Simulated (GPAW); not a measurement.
The Zr L₃ edge of atom 1 in ZrCl (P-3m1), with 3 Cl at 2.64 Å (pyramidal, site symmetry 3m), was computed in 2 ways: excited-electron core hole (neutral cell) and no core hole. Program and functional: GPAW, LDA, Gaussian full width 1.57 eV up to 4 eV, rising linearly to 3.5 eV at 25 eV; cells of 4 and 16 atoms (the run without a hole in the smaller).

Each run is counted from its own lowest empty level or Fermi level and scaled to a mean of 1 over its first 20 eV.

| E (eV) | run 1 | run 2 |
| --- | --- | --- |
| -2.0 | 0.00 | 0.00 |
| -1.5 | 0.02 | 0.03 |
| -1.0 | 0.12 | 0.18 |
| -0.5 | 0.38 | 0.64 |
| 0.0 | 0.81 | 1.47 |
| 0.5 | 1.26 | 2.35 |
| 1.0 | 1.52 | 2.83 |
| 1.5 | 1.58 | 3.01 |
| 2.0 | 1.83 | 3.28 |
| 2.5 | 2.56 | 3.44 |
| 3.0 | 3.38 | 3.12 |
| 3.5 | 3.56 | 2.35 |
| 4.0 | 2.90 | 1.44 |
| 4.5 | 1.85 | 0.78 |
| 5.0 | 1.06 | 0.49 |
| 5.5 | 0.73 | 0.44 |
| 6.0 | 0.63 | 0.45 |
| 6.5 | 0.58 | 0.45 |
| 7.0 | 0.53 | 0.45 |
| 7.5 | 0.53 | 0.47 |
| 8.0 | 0.57 | 0.53 |
| 8.5 | 0.63 | 0.59 |
| 9.0 | 0.67 | 0.63 |
| 9.5 | 0.70 | 0.65 |
| 10.0 | 0.73 | 0.68 |
| 10.5 | 0.77 | 0.71 |
| 11.0 | 0.80 | 0.72 |
| 11.5 | 0.80 | 0.71 |
| 12.0 | 0.77 | 0.68 |
| 12.5 | 0.72 | 0.62 |
| 13.0 | 0.65 | 0.56 |
| 13.5 | 0.58 | 0.50 |
| 14.0 | 0.52 | 0.45 |
| 14.5 | 0.48 | 0.43 |
| 15.0 | 0.46 | 0.43 |
| 15.5 | 0.46 | 0.43 |
| 16.0 | 0.47 | 0.45 |
| 16.5 | 0.49 | 0.47 |
| 17.0 | 0.51 | 0.50 |
| 17.5 | 0.54 | 0.52 |
| 18.0 | 0.55 | 0.54 |
| 18.5 | 0.57 | 0.56 |
| 19.0 | 0.58 | 0.57 |
| 19.5 | 0.60 | 0.58 |
| 20.0 | 0.61 | 0.59 |
| 20.5 | 0.61 | 0.59 |
| 21.0 | 0.60 | 0.58 |
| 21.5 | 0.59 | 0.57 |
| 22.0 | 0.59 | 0.57 |
| 22.5 | 0.58 | 0.57 |
| 23.0 | 0.59 | 0.57 |
| 23.5 | 0.58 | 0.57 |
| 24.0 | 0.58 | 0.56 |
| 24.5 | 0.57 | 0.55 |
| 25.0 | 0.55 | 0.53 |
| 25.5 | 0.54 | 0.52 |
| 26.0 | 0.53 | 0.51 |
| 26.5 | 0.52 | 0.50 |
| 27.0 | 0.52 | 0.50 |
| 27.5 | 0.52 | 0.50 |
| 28.0 | 0.52 | 0.51 |
| 28.5 | 0.53 | 0.51 |
| 29.0 | 0.54 | 0.53 |
| 29.5 | 0.55 | 0.53 |
| 30.0 | 0.55 | 0.54 |
| 30.5 | 0.55 | 0.54 |
| 31.0 | 0.54 | 0.53 |
| 31.5 | 0.53 | 0.52 |
| 32.0 | 0.51 | 0.50 |

Which run is which?

Run 1: no core hole (area from −2 to 6 eV 11.9, main maxima 3.4 eV (3.61), 11.2 eV (0.80) and 20.4 eV (0.61)). Run 2: excited-electron core hole (neutral cell) (area from −2 to 6 eV 13.0, main maxima 2.4 eV (3.45), 11.0 eV (0.72) and 20.0 eV (0.59)). With each curve scaled to its own mean, the area from −2 to 6 eV with the hole is 13.0 against 11.9, and the centre of weight from −1 to 20 eV moves by -0.8 eV (first and strongest maxima below 20 eV: 3.4 eV (3.61) and 11.2 eV (0.80) without the hole, 2.4 eV (3.45) and 11.0 eV (0.72) with it); the shape changes all the same, by 44 % r.m.s.

Measured cost of the runs behind these results (GPAW, LDA, ZrCl, cutoff 430 eV), all on 4 MPI ranks of Arm Neoverse V2, shared host:

| run | atoms | k-mesh | spectrum's k-mesh | empty bands | core hole | wall time |
| --- | --- | --- | --- | --- | --- | --- |
| SCF | 4 | 9×9×3 | – | – | – | 43 s |
| core-level spectrum | 4 | 12×12×4 | 6×6×2 | 68 | – | 1.7 min |
| core-level spectrum | 16 | 3×3×2 | 3×3×2 | 263 | XCH | 4.4 min |

[Hosts, paths, dates, database ids (printed as entryN), source tags and the programs' standing remarks are cut or masked in the printed files.]

[Lists of maxima count a maximum above −3 eV only where it reaches 4 % of the highest in the window and stands out from its surroundings by 2 % of it (1.5 % where it reaches 55 %); shoulders and weaker maxima are passed over, and of the rest the first, up to two pre-edge ones and the few strongest are named.]
